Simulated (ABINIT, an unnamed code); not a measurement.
# TlBr (Pm-3m): G0W0 on several meshes in ABINIT

Wanted: mesh dependence and cost of G0W0 for TlBr (Pm-3m).

Method: PBE and many-body steps on it, plane waves, in ABINIT 10.8.3.

### 1. The structure

It takes space group Pm-3m (No. 221, cubic). The conventional cell has a = 3.980 Å, b = 3.980 Å, c = 3.980 Å, α = 90.00°, β = 90.00°, γ = 90.00°. Nearest to Tl lie 8 Br at 3.45 Å. Nearest to Br lie 8 Tl at 3.45 Å. Farther neighbours and most contacts between anions are not listed.

As a file:

```cif
data_structure
_symmetry_space_group_name_H-M 'P 1'
_symmetry_Int_Tables_number 1
_cell_length_a 3.9800
_cell_length_b 3.9800
_cell_length_c 3.9800
_cell_angle_alpha 90.000
_cell_angle_beta 90.000
_cell_angle_gamma 90.000
_cell_volume 63.04
loop_
_atom_site_label
_atom_site_type_symbol
_atom_site_fract_x
_atom_site_fract_y
_atom_site_fract_z
_atom_site_occupancy
Tl1 Tl 0.00000 0.00000 0.00000 1
Br2 Br 0.50000 0.50000 0.50000 1
```

The cell and positions come from the Crystallography Open Database and are kept as given unless a step says otherwise. Spin-orbit coupling is left out unless a step names it.

### 2. Empty states on the mesh, 4×4×4 mesh, 846 bands

This step: ABINIT 10.8.3; DFT, PBE, plane waves, norm-conserving pseudopotentials.

The sums over transitions need many empty states on a uniform mesh; this step solves for them.

Contents of run.abi:

```
acell 3*1.0 Angstrom
rprim 
  3.980000000000 0.000000000000 0.000000000000
  0.000000000000 3.980000000000 0.000000000000
  0.000000000000 0.000000000000 3.980000000000
ntypat 2
znucl 81 35
natom 2
typat 1 2
xred 
  0.000000000000 0.000000000000 0.000000000000
  0.500000000000 0.500000000000 0.500000000000
pp_dirpath "pseudos"
pseudos "Tl.upf, Br.upf"
ecut 34
ngkpt 4 4 4
nshiftk 1
shiftk 0 0 0
kptopt 1
chksymbreak 0
irdden 1
istwfk *1
nband 846
prtvol 0
optdriver 6
gwr_task "HDIAGO"
paral_kgb 0
occopt 1
indata_prefix "in"
outdata_prefix "out"
tmpdata_prefix "tmp"
```

Launch:

```bash
> OMP_NUM_THREADS=1 mpirun -n 8 abinit run.abi > log
```

What it wrote:

```text
.Version 10.8.3 of ABINIT. v10.8.2 released Aug 2026.

 Symmetries : space group Pm -3 m (#221); Bravais cP (primitive cubic)
[... echo of the input left out ...]
== DATASET  1 ==================================================================
-   mpi_nproc: 8, omp_nthreads: 1 (-1 if OMP is not activated)

--- !DatasetInfo
iteration_state: {dtset: 1, }
dimensions: {natom: 2, nkpt: 10, mband: 846, nsppol: 1, nspinor: 1, nspden: 1, mpw: 4068, }
cutoff_energies: {ecut:  34.0, pawecutdg:  -1.0, }
[...]
Direct band gap semiconductor
 Fundamental gap:     1.862 (eV)
   VBM:     3.826 (eV) at k: [ 5.0000E-01,  0.0000E+00,  0.0000E+00]
   CBM:     5.688 (eV) at k: [ 5.0000E-01,  0.0000E+00,  0.0000E+00]
 Direct gap:         1.862 (eV) at k: [ 5.0000E-01,  0.0000E+00,  0.0000E+00]

== END DATASET(S) ==============================================================
================================================================================

 -outvars: echo values of variables after computation  --------
           etotal      0.0000000000E+00
            nband         846
             nkpt          10
          spgroup         221
 [... the other variables as echoed above ...]

 Calculation completed.
```

The job ended after 44 s (8 MPI ranks of AMD EPYC 9R45, shared host; peak memory 7.8 GiB; 5.9 min of CPU time).

This step gave:

```yaml
gap: 1.862 eV
k_of_the_valence_top: 0.5, 0, 0
k_of_the_conduction_bottom: 0.5, 0, 0
least_direct_gap: 1.862 eV
k_points_computed: 10
lowest_point_of_the_top_converged_band_above_the_valence_top: 306.1972 eV
```

On this mesh the gap is 1.862 eV.

The density comes from a self-consistent run that is not shown.

### 3. Screening, 4×4×4 mesh, 353 bands, screening to 247.6 eV

The RPA dielectric matrix is built and inverted for each q.

This step: RPA screening on PBE, plane waves, norm-conserving pseudopotentials.

Edit run.abi of step 2 so:

```diff
@@ -20,10 +20,11 @@
 chksymbreak 0
-irdden 1
 istwfk *1
-nband 846
-prtvol 0
-optdriver 6
-gwr_task "HDIAGO"
-paral_kgb 0
 occopt 1
+irdwfk 1
+optdriver 3
+nband 353
+ecuteps 9.1
+inclvkb 2
+awtr 1
+symchi 1
 indata_prefix "in"
```

What it wrote:

```text
.Version 10.8.3 of ABINIT. v10.8.2 released Aug 2026.

 Symmetries : space group Pm -3 m (#221); Bravais cP (primitive cubic)
[... echo of the input left out ...]
== DATASET  1 ==================================================================
-   mpi_nproc: 8, omp_nthreads: 1 (-1 if OMP is not activated)

--- !DatasetInfo
iteration_state: {dtset: 1, }
dimensions: {natom: 2, nkpt: 10, mband: 353, nsppol: 1, nspinor: 1, nspden: 1, mpw: 4068, }
cutoff_energies: {ecut:  34.0, pawecutdg:  -1.0, }
electrons: {nelect:   3.80000000E+01, charge:   0.00000000E+00, occopt:   1.00000000E+00, tsmear:   1.00000000E-02, }

 SCREENING: Calculation of the susceptibility and dielectric matrices

 Based on a program developped by R.W. Godby, V. Olevano, G. Onida, and L. Reining.
 Incorporated in ABINIT by V. Olevano, G.-M. Rignanese, and M. Torrent.
.Using double precision arithmetic ; gwpc =  8

[... cell and pseudopotentials left out ...]
--------------------------------------------------------------------------------

 ==== K-mesh for the wavefunctions ====
 Number of points in the irreducible wedge :    10
[... list of points left out ...]
 Together with 48 symmetry operations and time-reversal symmetry
 yields    64 points in the full Brillouin Zone.

 ==== Q-mesh for the screening function ====
 Number of points in the irreducible wedge :    10
[... list of points left out ...]
 Together with 48 symmetry operations and time-reversal symmetry
 yields    64 points in the full Brillouin Zone.

 setmesh: FFT mesh size selected  =    30x   30x   30
          total number of points  =        27000

 vcoul_init : cutoff-mode = AUXILIARY_FUNCTION
 q-points for optical limit:   1
     1)      0.000010    0.000020    0.000030

- screening: taking advantage of time-reversal symmetry
- Maximum band index for partially occupied states nbvw = 19
- Remaining bands to be divided among processors   nbcw = 334
- Number of bands treated by each node ~41

 Number of electrons calculated from density =   38.0000; Expected =   38.0000
 average of density, n =  0.089318
 r_s =    1.3878
 omega_plasma =   28.8287 [eV]

 calculating chi0 at frequencies [eV] :
  1    0.000000E+00    0.000000E+00
  2    0.000000E+00    2.882866E+01

--------------------------------------------------------------------------------
  q-point number  1        q = ( 0.000000, 0.000000, 0.000000) [r.l.u.]
--------------------------------------------------------------------------------
[... chi0 elements left out ...]
 For q-point:  0.000010 0.000020 0.000030
  dielectric constant =   6.5269
  dielectric constant without local fields =   7.5530

  Average fulfillment of the sum rule on Im[epsilon] for q-point    1 :    100.33  [%]
[... wings left out ...]
  q-point number  2        q = ( 0.250000, 0.000000, 0.000000) [r.l.u.]
--------------------------------------------------------------------------------
[... chi0 elements left out ...]
  Average fulfillment of the sum rule on Im[epsilon] for q-point    2 :    112.21  [%]

 [... 8 further q-points ...]
```

Elapsed: 1.7 min, on 8 MPI ranks; peak memory 3.4 GiB.

This step gave:

```yaml
eps_infinity_with_local_fields_on_this_mesh_along_the_program_s_q_direction: 6.527
the_same_without_local_fields: 7.553
plasma_frequency: 28.83 eV
plane_waves_in_the_screening_matrix: 587
```

Local fields lower ε∞ by 14 %. On a Γ-centred mesh this coarse the value itself is usually too large, while a short band sum pulls it down.

### 4. 4×4×4

The self-energy is evaluated for the states that the input lists, and the levels follow from it, in one-shot runs by the linearised quasiparticle equation.

This step: G0W0 on PBE, plane waves, norm-conserving pseudopotentials.

Edit run.abi of step 3 so:

```diff
@@ -23,8 +23,17 @@
 irdwfk 1
-optdriver 3
+optdriver 4
 nband 353
+gwcalctyp 0
+ecutsigx 34
+symsigma 1
+nkptgw 2
+kptgw 
+  0.5000000000 0.0000000000 0.0000000000
+  0.0000000000 0.0000000000 0.0000000000
+bdgw 
+  17 22
+  17 21
 ecuteps 9.1
-inclvkb 2
-awtr 1
-symchi 1
+irdscr 1
+ppmodel 1
 indata_prefix "in"
```

What it wrote:

```text
.Version 10.8.3 of ABINIT. v10.8.2 released Aug 2026.

 Symmetries : space group Pm -3 m (#221); Bravais cP (primitive cubic)
[... echo of the input left out ...]
== DATASET  1 ==================================================================
-   mpi_nproc: 8, omp_nthreads: 1 (-1 if OMP is not activated)

--- !DatasetInfo
iteration_state: {dtset: 1, }
dimensions: {natom: 2, nkpt: 10, mband: 353, nsppol: 1, nspinor: 1, nspden: 1, mpw: 4068, }
cutoff_energies: {ecut:  34.0, pawecutdg:  -1.0, }
electrons: {nelect:   3.80000000E+01, charge:   0.00000000E+00, occopt:   1.00000000E+00, tsmear:   1.00000000E-02, }

 SIGMA: Calculation of the GW corrections

 Based on a program developped by R.W. Godby, V. Olevano, G. Onida, and L. Reining.
 Incorporated in ABINIT by V. Olevano, G.-M. Rignanese, and M. Torrent.
.Using double precision arithmetic ; gwpc =  8

[... cell and pseudopotentials left out ...]
--------------------------------------------------------------------------------

 ==== K-mesh for the wavefunctions ====
 Number of points in the irreducible wedge :    10
[... list of points left out ...]
 Together with 48 symmetry operations and time-reversal symmetry
 yields    64 points in the full Brillouin Zone.

 ==== Q-mesh for screening function ====
 Number of points in the irreducible wedge :    10
[... list of points left out ...]
 Together with 48 symmetry operations and time-reversal symmetry
 yields    64 points in the full Brillouin Zone.

 vcoul_init : cutoff-mode = AUXILIARY_FUNCTION
 q-points for optical limit:   1
     1)      0.000010    0.000020    0.000030
 setmesh: FFT mesh size selected  =    40x   40x   40
          total number of points  =        64000

 Number of electrons calculated from density =   38.0000; Expected =   38.0000
 average of density, n =  0.089318
 r_s =    1.3878
 omega_plasma =   28.8287 [eV]

 === KS Band Gaps ===
  >>>> For spin  1
   Minimum direct gap =   1.8625 [eV], located at k-point      :   0.5000  0.0000  0.0000
   Fundamental gap    =   1.8625 [eV], Top of valence bands at :   0.5000  0.0000  0.0000
                                       Bottom of conduction at :   0.5000  0.0000  0.0000
 SIGMA fundamental parameters:
 PLASMON POLE MODEL  1
 number of plane-waves for SigmaX                 3959
 number of plane-waves for SigmaC and W            587
 number of plane-waves for wavefunctions          3959
 number of bands                                   353
 number of independent spin polarizations            1
 number of spinorial components                      1
 number of k-points in IBZ                          10
 number of q-points in IBZ                          10
 number of symmetry operations                      48
 number of k-points in BZ                           64
 number of q-points in BZ                           64
 number of frequencies for dSigma/dE                 9
 frequency step for dSigma/dE [eV]                0.25
 number of omega for Sigma on real axis              0
 max omega for Sigma on real axis  [eV]           0.00
 zcut for avoiding poles [eV]                     0.10

 EPSILON^-1 parameters (SCR file):
 dimension of the eps^-1 matrix on file            587
 dimension of the eps^-1 matrix used               587
 number of plane-waves for wavefunctions          3959
 number of bands                                   353
 number of q-points in IBZ                          10
 number of frequencies                               2
 number of real frequencies                          1
 number of imag frequencies                          1

 matrix elements of self-energy operator (all in [eV])

 Perturbative Calculation

--- !SelfEnergy_ee
iteration_state: {dtset: 1, }
kpoint     : [   0.500,    0.000,    0.000, ]
spin       : 1
KS_gap     :    1.862
QP_gap     :    3.545
Delta_QP_KS:    1.683
data: !SigmaeeData |
     Band     E0 <VxcDFT>   SigX SigC(E0)      Z dSigC/dE  Sig(E)    E-E0       E
       17   3.024 -14.779 -19.802   2.501   0.794  -0.259 -16.782  -2.003   1.020
       18   3.024 -14.779 -19.802   2.501   0.794  -0.259 -16.782  -2.003   1.020
       19   3.826 -14.940 -18.381   1.355   0.806  -0.240 -16.622  -1.682   2.144
       20   5.688  -9.447  -6.169  -3.278   0.832  -0.202  -9.447   0.001   5.689
       21   9.598 -10.016  -5.523  -4.002   0.824  -0.213  -9.611   0.405  10.002
       22   9.598 -10.016  -5.523  -4.002   0.824  -0.213  -9.611   0.405  10.002

--- !SelfEnergy_ee
iteration_state: {dtset: 1, }
kpoint     : [   0.000,    0.000,    0.000, ]
spin       : 1
KS_gap     :    8.321
QP_gap     :   10.423
Delta_QP_KS:    2.102
data: !SigmaeeData |
     Band     E0 <VxcDFT>   SigX SigC(E0)      Z dSigC/dE  Sig(E)    E-E0       E
       17   2.525 -13.885 -18.874   2.533   0.793  -0.261 -15.832  -1.947   0.578
       18   2.525 -13.885 -18.874   2.533   0.793  -0.261 -15.832  -1.947   0.578
       19   2.525 -13.885 -18.874   2.533   0.793  -0.261 -15.832  -1.947   0.578
       20  10.846  -8.544  -4.214  -4.142   0.827  -0.209  -8.389   0.155  11.001
       21  10.846  -8.544  -4.214  -4.142   0.827  -0.209  -8.389   0.155  11.001

== END DATASET(S) ==============================================================
================================================================================

 -outvars: echo values of variables after computation  --------
           etotal      0.0000000000E+00
            nband         353
             nkpt          10
          spgroup         221
 [... the other variables as echoed above ...]

 Calculation completed.
```

Wall time 73 s (8 MPI ranks); peak memory 4.2 GiB; 9.7 min of CPU time.

This step gave:

* G0W0 gap on the points computed: 3.545 eV
* starting gap on the mesh: 1.862 eV
* k of the valence top: 0.5, 0, 0
* k of the conduction bottom: 0.5, 0, 0
* Z at the valence top: 0.806
* Z at the conduction bottom: 0.832
* least direct G0W0 gap on the computed points: 3.545 eV

The gap on the mesh goes from 1.86 eV to 3.54 eV, a correction of +1.68 eV.

### 5. Empty states on the mesh, 6×6×6 mesh, 361 bands

This step: DFT, PBE, plane waves, norm-conserving pseudopotentials.

Edit run.abi of step 4 so:

```diff
@@ -15,3 +15,3 @@
 ecut 34
-ngkpt 4 4 4
+ngkpt 6 6 6
 nshiftk 1
@@ -20,20 +20,10 @@
 chksymbreak 0
+irdden 1
 istwfk *1
+nband 361
+prtvol 0
+optdriver 6
+gwr_task "HDIAGO"
+paral_kgb 0
 occopt 1
-irdwfk 1
-optdriver 4
-nband 353
-gwcalctyp 0
-ecutsigx 34
-symsigma 1
-nkptgw 2
-kptgw 
-  0.5000000000 0.0000000000 0.0000000000
-  0.0000000000 0.0000000000 0.0000000000
-bdgw 
-  17 22
-  17 21
-ecuteps 9.1
-irdscr 1
-ppmodel 1
 indata_prefix "in"
```

What it wrote:

```text
[banner, memory and clock lines left out]
.Version 10.8.3 of ABINIT. v10.8.2 released Aug 2026.

 Symmetries : space group Pm -3 m (#221); Bravais cP (primitive cubic)
[... echo of the input left out ...]
== DATASET  1 ==================================================================
-   mpi_nproc: 8, omp_nthreads: 1 (-1 if OMP is not activated)

--- !DatasetInfo
iteration_state: {dtset: 1, }
dimensions: {natom: 2, nkpt: 20, mband: 361, nsppol: 1, nspinor: 1, nspden: 1, mpw: 4068, }
cutoff_energies: {ecut:  34.0, pawecutdg:  -1.0, }
[...]
Integrated=    3.8000E+01

 === KS gaps after direct diagonalization ===
 Direct band gap semiconductor
 Fundamental gap:     1.862 (eV)
   VBM:     3.826 (eV) at k: [ 5.0000E-01,  0.0000E+00,  0.0000E+00]
   CBM:     5.688 (eV) at k: [ 5.0000E-01,  0.0000E+00,  0.0000E+00]
 Direct gap:         1.862 (eV) at k: [ 5.0000E-01,  0.0000E+00,  0.0000E+00]

== END DATASET(S) ==============================================================

 -outvars: echo values of variables after computation  --------
           etotal      0.0000000000E+00
            nband         361
             nkpt          20
          spgroup         221
 [... the other variables as echoed above ...]

 Calculation completed.
```

Elapsed: 53 s, on 8 MPI ranks; peak memory 7.6 GiB.

This step gave:

* gap: 1.862 eV
* k of the valence top: 0.5, 0, 0
* k of the conduction bottom: 0.5, 0, 0
* least direct gap: 1.862 eV
* k points computed: 20
* lowest point of the top converged band, above the valence top: 167.1235 eV

On this mesh the gap is 1.862 eV.

[end of part 1 of 2]

[Paths, hosts, dates, memory and timing lines, banners, echoed tables and standing remarks are left out of the program output.]

[Logs are printed without paths, hosts, clocks, repeated set-up lines and the standing remarks that a program may print on its own settings, such as how far it seeks lower states.]

[Runs of the session that timed out or met a known fault of the program may be left out.]

[Hosts, paths, dates, database ids (printed as entryN), source tags and the programs' standing remarks are cut or masked in the printed files.]

[G0W0 gaps are taken among the corrected bands and points alone; a level outside them can change the order at an edge.]

[Where the unnamed code stands beside ABINIT at settings called matched, ABINIT's density can come from a denser mesh and the files from another edition; pairs whose starting gaps differed by over 0.03 eV were left out, so agreement reads better than it is.]
